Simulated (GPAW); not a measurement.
# ZrSe2 (P-3m1): G0W0 on several meshes in GPAW

Aim: the GW shift of ZrSe2 (P-3m1) against the k mesh.

Program: GPAW 26.7.0. Level of theory: LDA and many-body steps on it, plane waves. Results are calculated unless marked as measured.

The database entry behind the starting cell differs from later determinations by our own check (c about 0.8 % long), so it need not match the best structure at ambient conditions.

## 1. The starting structure

Symmetry: P-3m1, No. 164, trigonal system. The conventional cell has a = 3.798 Å, b = 3.798 Å, c = 6.192 Å, α = 90.00°, β = 90.00°, γ = 120.00°. Zr has 6 Se at 2.68 Å nearest. Nearest to Se lie 3 Zr at 2.68 Å. Farther neighbours and most contacts between anions are not listed.

Structure file:

```cif
data_structure
_symmetry_space_group_name_H-M 'P-3m1'
_symmetry_Int_Tables_number 164
_cell_length_a 3.7980
_cell_length_b 3.7980
_cell_length_c 6.1920
_cell_angle_alpha 90.000
_cell_angle_beta 90.000
_cell_angle_gamma 120.000
_cell_volume 77.35
loop_
_atom_site_label
_atom_site_type_symbol
_atom_site_symmetry_multiplicity
_atom_site_Wyckoff_symbol
_atom_site_fract_x
_atom_site_fract_y
_atom_site_fract_z
_atom_site_occupancy
Zr1 Zr 1 a 0.00000 0.00000 0.00000 1
Se1 Se 2 d 0.33333 0.66667 0.25000 1
```

The cell and positions come from the Crystallography Open Database and are kept as given unless a step says otherwise.

## 2. Empty states on the mesh, 6×6×4 mesh, 506 bands

This step: GPAW 26.7.0; DFT, LDA, plane waves, PAW.

The sums over transitions need many empty states on a uniform mesh; this step solves for them.

File run.py:

```python
import json
import numpy as np
from gpaw.mpi import world
from gpaw import GPAW

calc = GPAW('gs.gpw').fixed_density(kpts={'size': (6, 6, 4), 'gamma': True},
    parallel={'domain': 1, 'band': 1},
    txt='nscf.txt')
calc.diagonalize_full_hamiltonian(nbands=506)
calc.write('full.gpw', mode='all')
res = {}
kpts = calc.get_ibz_k_points()
res['kpts'] = kpts
res['eigenvalues'] = [calc.get_eigenvalues(kpt=k) for k in range(len(kpts))]
res['n_electrons'] = calc.get_number_of_electrons()

if world.rank == 0:
    with open('result.json', 'w') as f:
        json.dump(res, f, default=lambda x: x.tolist())
```

Launch:

```console
$ mpirun -n 4 gpaw python run.py
```

Numbers of over 12 decimals in the logs are rounded to 6 here.

What it wrote:

```text
Diagonalizing LCAO Hamiltonian
Converting LCAO to pw mode
convergence criteria:
- Maximum integral of absolute [eigenst]ate change: 4e-08 eV^2 / valence electron
maximum number of iterations: 100

SCF iterations
|iter     |     time |      energy | eigst |  dens |
|iter:   1|  |             | +0.67 |       |
|iter:   2|  |             | -1.17 |       |
|iter:   3|  |             | -2.09 |       |
[...]
|iter:   8|  |             | -6.81 |       |
|iter:   9|  |             | -7.34 |       |
|iter:  10|  |             | -7.74c|       |
SCF steps: 10
  __  _  _
 | _ |_)|_||  |
 |__||  | ||/\| - 26.7.0

Input parameters:
  mode=PW(ecut=450.000000),
  convergence={'density': 1e-06, 'bands': -3},
  gpts=array([20, 20, 32]),
  kpts=MonkhorstPack(size=(6, 6, 4), gamma=True),
  maxiter=100,
  nbands=19,
  occupations=Occupations(name='fermi-dirac', width=0.001, fixmagmom=False),
  parallel={'domain': 1, 'band': 1},
  xc=XC(name='LDA')
Matrix size: 1713x1713
# Writing to full.gpw (mode='all')
  [... matrices ...]

timing:  # [seconds]
  Total: 14.899  # ━━━━━━━━━━━━━━━━━━━━━━━━━━━━━━━━━━━━━━━━━━━━━━━━━━━━━━━━━━
```

The job ended after 19 s (4 MPI ranks of Intel Xeon 6975P-C (Granite Rapids), shared host; peak memory 1.8 GiB; 74 s of CPU time).

This step gave:

```yaml
gap: 0.2860 eV
k_of_the_valence_top: 0, 0, 0
k_of_the_conduction_bottom: 0.5, 0.5, 0.5
least_direct_gap: 0.9678 eV
k_points_computed: 24
lowest_point_of_the_top_converged_band_above_the_valence_top: 185.1391 eV
```

On this mesh the gap is 0.286 eV.

## 3. 6×6×4

Now the one-shot GW correction: screening in the RPA, then the self-energy of the levels asked for.

This step: G0W0 on LDA, plane waves, PAW.

File run.py:

```python
import json
import numpy as np
from gpaw.mpi import world
from gpaw.response.g0w0 import G0W0

gw = G0W0('full.gpw',
    filename='gw',
    kpts=[0, 23],
    bands=(10, 14),
    ecut=120,
    nbands=230,
    integrate_gamma='WS',
    ppa=True)
gw.calculate()
res = {mode: {k: v for k, v in r.items() if k != 'sigma_eskwn'}
       for mode, r in gw.all_results.items()}

if world.rank == 0:
    with open('result.json', 'w') as f:
        json.dump(res, f, default=lambda x: x.tolist())
```

Launch:

```console
$ mpirun -n 4 gpaw python run.py
```

What it wrote:

```text
Using integrator: PointIntegrator
FrequencyGridDescriptor(from 0.000+0.000j to 0.000+27.211j eV, 2 points)
Nonperiodic BCs:  [False False False]
Using integrator: PointIntegrator
FrequencyGridDescriptor(from 0.000+0.000j to 0.000+27.211j eV, 2 points)
Nonperiodic BCs:  [False False False]
  ___  _ _ _
 |   || | | |
 | | || | | |
 |__ ||_____|
 |___|

BZ k-points: Symmetries present (total): 12

  [... matrices ...]
144 k-points: 6 x 6 x 4 Monkhorst-Pack grid + [1/12,1/12,1/8]
24 k-points in the irreducible part of the Brillouin zone
       k-points in crystal coordinates                weights
   0:     0.00000000    0.00000000    0.00000000          1/144
   1:     0.00000000    0.00000000    0.25000000          2/144
   2:     0.00000000    0.00000000    0.50000000          1/144
   3:     0.16666667    0.00000000   -0.25000000          6/144
   4:     0.16666667    0.00000000    0.00000000          6/144
   5:     0.16666667    0.00000000    0.25000000          6/144
   6:     0.16666667    0.00000000    0.50000000          6/144
   7:     0.33333333   -0.16666667    0.00000000          6/144
   8:     0.33333333   -0.16666667    0.25000000         12/144
   9:     0.33333333   -0.16666667    0.50000000          6/144
          ...
  23:     0.50000000    0.50000000    0.50000000          3/144

Distributing spins, k-points and bands (1 x 2 x 4) over 4 processes
Number of blocks: 1

Quasi particle states:
k-points (IBZ indices): [0, 23]
Band range: (10, 14)
  [... matrices ...]
Computational parameters:
Plane wave cut-off: 120 eV
Number of bands: 230
Coulomb cutoff: None
Broadening: 0.1 eV

fxc modes: GW
Kernel: RPA
Using Godby-Needs plasmon-pole approximation:
  Fitting energy: i*E0, E0 = 1.000 Hartree
Summing all q:

Calculating screened Coulomb potential
No Coulomb truncation
FrequencyGridDescriptor(from 0.000+0.000j to 0.000+27.211j eV, 2 points)
Removing empty qpoint cache files...

Calculating chi0 body with:
    Ground state adapter containing:
    Number of spins: 1
    Number of kpoints: 144
    Number of irreducible kpoints: 24
    Number of completely occupied states: 12
    Number of partially occupied states: 12
    Occupied states memory: 2.34375 M / cpu

    Linear response parametrization:
    q_c: [1.3877787807814457e-17, 1.3877787807814457e-17, 0.0]
    Number of frequency points: 2
    Planewave cutoff: 120.0
    Number of bands: 230
    Number of planewaves: 245
    Broadening (eta): 1e-06
    comm.size: 4
    kncomm.size: 4
    blockcomm.size: 1

    Memory estimate of potentially large arrays:
        chi0_wGG: 1.831818 M / cpu
Integrating chi0 body.

Symmetries of q_c:
    Direct symmetries (Uq -> q): 12
    Indirect symmetries (TUq -> q): 0
In total 12 allowed symmetries.

  [... matrices ...]
24 groups of equivalent kpoints. 83.333333% reduction.

Integral kind: response function
Integrating chi0 head and wings.

Symmetries of q_c:
    Direct symmetries (Uq -> q): 12
    Indirect symmetries (TUq -> q): 0
In total 12 allowed symmetries.

  [... matrices ...]
24 groups of equivalent kpoints. 83.333333% reduction.

Integral kind: response function wings

Calculating chi0 body with:
    Ground state adapter containing:
    Number of spins: 1
    Number of kpoints: 144
    Number of irreducible kpoints: 24
    Number of completely occupied states: 12
    Number of partially occupied states: 12
[... the further q-points ...]

Results:
f:      Occupation numbers
eps:     KS-eigenvalues [eV]
vxc:     KS vxc [eV]
exx:     Exact exchange [eV]
sigma:   Self-energies [eV]
dsigma:  Self-energy derivatives
Z:       Renormalization factors
qp:      QP-energies [eV]

k-point 0 (0): (0.000, 0.000, 0.000)                GW
band       f     eps     vxc     exx   sigma  dsigma       Z      qp
                                                                   GW
  10   1.000   5.303 -16.066 -17.461   1.184  -0.277   0.783   5.137
  11   1.000   5.353 -15.796 -17.313   1.296  -0.280   0.781   5.180
  12   0.000   6.321 -16.225 -10.600  -4.439  -0.289   0.776   7.240
  13   0.000   6.321 -16.225 -10.600  -4.439  -0.289   0.776   7.240

k-point 1 (23): (0.500, 0.500, 0.500)                GW
band       f     eps     vxc     exx   sigma  dsigma       Z      qp
                                                                   GW
  10   1.000   4.305 -15.476 -17.514   1.674  -0.284   0.779   4.021
  11   1.000   4.380 -15.356 -17.366   1.664  -0.288   0.777   4.112
  12   0.000   5.639 -14.785  -9.973  -3.911  -0.278   0.783   6.344
  13   0.000   7.775 -17.949 -10.989  -5.430  -0.303   0.767   8.949
```

It took 4 min on 4 MPI ranks; peak memory 1.8 GiB.

This step gave:

| Item | Value |
| --- | --- |
| G0W0 gap on the points computed | 1.164 eV |
| least direct G0W0 gap on the computed points | 2.061 eV |
| Z at the valence top | 0.7814 |
| Z at the conduction bottom | 0.7825 |
| starting gap on the mesh | 0.2860 eV |
| k of the valence top | 0, 0, 0 |
| k of the conduction bottom | 0.5, 0.5, 0.5 |

The gap on the mesh goes from 0.29 eV to 1.16 eV, a correction of +0.88 eV.

## 4. Empty states on the mesh, 3×3×2 mesh, 240 bands

This step: DFT, LDA, plane waves, PAW.

File run.py:

```python
import json
import numpy as np
from gpaw.mpi import world
from gpaw import GPAW

calc = GPAW('gs.gpw').fixed_density(kpts={'size': (3, 3, 2), 'gamma': True},
    parallel={'domain': 1, 'band': 1},
    txt='nscf.txt')
calc.diagonalize_full_hamiltonian(nbands=240)
calc.write('full.gpw', mode='all')
res = {}
kpts = calc.get_ibz_k_points()
res['kpts'] = kpts
res['eigenvalues'] = [calc.get_eigenvalues(kpt=k) for k in range(len(kpts))]
res['n_electrons'] = calc.get_number_of_electrons()

if world.rank == 0:
    with open('result.json', 'w') as f:
        json.dump(res, f, default=lambda x: x.tolist())
```

Launch:

```console
$ mpirun -n 4 gpaw python run.py
```

What it wrote:

```text
Diagonalizing LCAO Hamiltonian
Converting LCAO to pw mode
convergence criteria:
- Maximum integral of absolute [eigenst]ate change: 4e-08 eV^2 / valence electron
maximum number of iterations: 100

SCF iterations
|iter     |     time |      energy | eigst |  dens |
|iter:   1|  |             | +0.68 |       |
|iter:   2|  |             | -1.20 |       |
|iter:   3|  |             | -2.15 |       |
[...]
|iter:   8|  |             | -6.66 |       |
|iter:   9|  |             | -7.15 |       |
|iter:  10|  |             | -7.79c|       |
SCF steps: 10
  __  _  _
 | _ |_)|_||  |
 |__||  | ||/\| - 26.7.0

Input parameters:
  mode=PW(ecut=450.000000),
  convergence={'density': 1e-06, 'bands': -3},
  gpts=array([20, 20, 32]),
  kpts=MonkhorstPack(size=(3, 3, 2), gamma=True),
  maxiter=100,
  nbands=19,
  occupations=Occupations(name='fermi-dirac', width=0.001, fixmagmom=False),
  parallel={'domain': 1, 'band': 1},
  xc=XC(name='LDA')
Matrix size: 1713x1713
# Writing to full.gpw (mode='all')
  [... matrices ...]

timing:  # [seconds]
  Total: 4.110  # ━━━━━━━━━━━━━━━━━━━━━━━━━━━━━━━━━━━━━━━━━━━━━━━━━━━━━━━━━━━
```

The job ended after 7.3 s (4 MPI ranks; peak memory 1.4 GiB).

Numbers from this step:

- gap: 0.5194 eV
- k of the valence top: 0, 0, 0
- k of the conduction bottom: 0.3333, 0, 0.5
- least direct gap: 0.9678 eV
- k points computed: 6
- lowest point of the top converged band, above the valence top: 106.5334 eV

On this mesh the gap is 0.519 eV.

## 5. 3×3×2

This step: G0W0 on LDA, plane waves, PAW.

File run.py:

```python
import json
import numpy as np
from gpaw.mpi import world
from gpaw.response.g0w0 import G0W0

gw = G0W0('full.gpw',
    filename='gw',
    kpts=[0, 3],
    bands=(10, 14),
    ecut=120,
    nbands=230,
    integrate_gamma='WS',
    ppa=True)
gw.calculate()
res = {mode: {k: v for k, v in r.items() if k != 'sigma_eskwn'}
       for mode, r in gw.all_results.items()}

if world.rank == 0:
    with open('result.json', 'w') as f:
        json.dump(res, f, default=lambda x: x.tolist())
```

Launch:

```console
$ mpirun -n 4 gpaw python run.py
```

What it wrote:

```text
Using integrator: PointIntegrator
FrequencyGridDescriptor(from 0.000+0.000j to 0.000+27.211j eV, 2 points)
Nonperiodic BCs:  [False False False]
Using integrator: PointIntegrator
FrequencyGridDescriptor(from 0.000+0.000j to 0.000+27.211j eV, 2 points)
Nonperiodic BCs:  [False False False]
  ___  _ _ _
 |   || | | |
 | | || | | |
 |__ ||_____|
 |___|

BZ k-points: Symmetries present (total): 12

  [... matrices ...]
18 k-points: 3 x 3 x 2 Monkhorst-Pack grid + [0.000000,0.000000,1/4]
6 k-points in the irreducible part of the Brillouin zone
       k-points in crystal coordinates                weights
   0:     0.00000000    0.00000000    0.00000000          1/18
   1:     0.00000000    0.00000000    0.50000000          1/18
   2:     0.33333333    0.00000000    0.00000000          6/18
   3:     0.33333333    0.00000000    0.50000000          6/18
   4:     0.33333333    0.33333333    0.00000000          2/18
   5:     0.33333333    0.33333333    0.50000000          2/18

Distributing spins, k-points and bands (1 x 2 x 4) over 4 processes
Number of blocks: 1

Quasi particle states:
k-points (IBZ indices): [0, 3]
Band range: (10, 14)
  [... matrices ...]
Computational parameters:
Plane wave cut-off: 120 eV
Number of bands: 230
Coulomb cutoff: None
Broadening: 0.1 eV

fxc modes: GW
Kernel: RPA
Using Godby-Needs plasmon-pole approximation:
  Fitting energy: i*E0, E0 = 1.000 Hartree
Summing all q:

Calculating screened Coulomb potential
No Coulomb truncation
FrequencyGridDescriptor(from 0.000+0.000j to 0.000+27.211j eV, 2 points)
Removing empty qpoint cache files...

Calculating chi0 body with:
    Ground state adapter containing:
    Number of spins: 1
    Number of kpoints: 18
    Number of irreducible kpoints: 6
    Number of completely occupied states: 12
[...]
q_c: [0.0, 0.0, 0.0]
    Number of frequency points: 2
    Planewave cutoff: 120.0
    Number of bands: 230
    Number of planewaves: 245
    Broadening (eta): 1e-06
    comm.size: 4
    kncomm.size: 4
    blockcomm.size: 1

    Memory estimate of potentially large arrays:
        chi0_wGG: 1.831818 M / cpu
Integrating chi0 body.

Symmetries of q_c:
    Direct symmetries (Uq -> q): 12
    Indirect symmetries (TUq -> q): 0
In total 12 allowed symmetries.

  [... matrices ...]
6 groups of equivalent kpoints. 66.666667% reduction.

Integral kind: response function
Integrating chi0 head and wings.

Symmetries of q_c:
    Direct symmetries (Uq -> q): 12
    Indirect symmetries (TUq -> q): 0
In total 12 allowed symmetries.

  [... matrices ...]
6 groups of equivalent kpoints. 66.666667% reduction.

Integral kind: response function wings

Calculating chi0 body with:
    Ground state adapter containing:
    Number of spins: 1
    Number of kpoints: 18
    Number of irreducible kpoints: 6
    Number of completely occupied states: 12
    Number of partially occupied states: 12
    Occupied states memory: 2.34375 M / cpu

[... the further q-points ...]

Results:
f:      Occupation numbers
eps:     KS-eigenvalues [eV]
vxc:     KS vxc [eV]
exx:     Exact exchange [eV]
sigma:   Self-energies [eV]
dsigma:  Self-energy derivatives
Z:       Renormalization factors
qp:      QP-energies [eV]

k-point 0 (0): (0.000, 0.000, 0.000)                GW
band       f     eps     vxc     exx   sigma  dsigma       Z      qp
                                                                   GW
  10   1.000   5.303 -16.066 -17.973   1.632  -0.281   0.781   5.087
  11   1.000   5.353 -15.796 -17.411   1.431  -0.282   0.780   5.209
  12   0.000   6.321 -16.225 -10.151  -4.819  -0.290   0.775   7.293
[...]
k-point 1 (3): (0.333, 0.000, 0.500)                GW
band       f     eps     vxc     exx   sigma  dsigma       Z      qp
                                                                   GW
[...]
12   0.000   5.872 -14.970  -9.698  -4.313  -0.281   0.781   6.622
  13   0.000   7.675 -17.497 -10.941  -5.195  -0.307   0.765   8.716
```

It took 21 s on 4 MPI ranks; peak memory 1.3 GiB.

Numbers from this step:

```yaml
g0w0_gap_on_the_points_computed: 1.412 eV
least_direct_g0w0_gap_on_the_computed_points: 2.084 eV
z_at_the_valence_top: 0.7801
z_at_the_conduction_bottom: 0.7808
starting_gap_on_the_mesh: 0.5194 eV
k_of_the_valence_top: 0, 0, 0
k_of_the_conduction_bottom: 0.3333, 0, 0.5
```

Against G0W0 in GPAW (6×6×4 mesh, 230 bands, screening to 120 eV, Godby-Needs plasmon pole), the gap moves by +0.248 eV.

## 6. The runs together

Times are wall times on 4 MPI ranks of Intel Xeon 6975P-C (Granite Rapids), shared host, good to a factor of about two.

| run | mesh | bands | screening cutoff (eV) | DFT gap (eV) | gap on the mesh (eV) | direct (eV) | time |
| --- | --- | --- | --- | --- | --- | --- | --- |
| 6×6×4 | 6×6×4 | 230 | 120 | 0.286 | 1.164 | 2.061 | 4 min |
| 3×3×2 | 3×3×2 | 230 | 120 | 0.519 | 1.412 | 2.084 | 21 s |

## 7. What came out

```yaml
6x6x4: 1.164 eV
3x3x2: 1.412 eV
known_limits: not at the basis limit; no spin-orbit coupling; coarse k mesh
```

3×3×2: +0.248 eV against 6×6×4, +0.233 eV of it in the start. Bands and cutoff are finite, so the gap is not at the basis limit. The miss can reach some tenths of an eV and take either sign; the mesh is an error of its own. These stock PAW sets were not made for GW; the filled d or f shell of Se lies in the frozen core, which bears on start and correction. In the G0W0 runs levels were corrected at 2 k points alone, so a gap called «on the mesh» is the least over those, and an edge elsewhere would be missed. The 6×6×4 mesh is coarse for this cell, which bears on the long-range parts of exchange and screening. The many-body steps are scalar-relativistic: spin-orbit coupling is not in them.

[Paths, hosts, dates, memory and timing lines, banners, echoed tables and standing remarks are left out of the program output.]

[Logs are printed without paths, hosts, clocks, repeated set-up lines and the standing remarks that a program may print on its own settings, such as how far it seeks lower states.]

[Runs of the session that timed out or met a known fault of the program may be left out.]

[Hosts, paths, dates, database ids (printed as entryN), source tags and the programs' standing remarks are cut or masked in the printed files.]
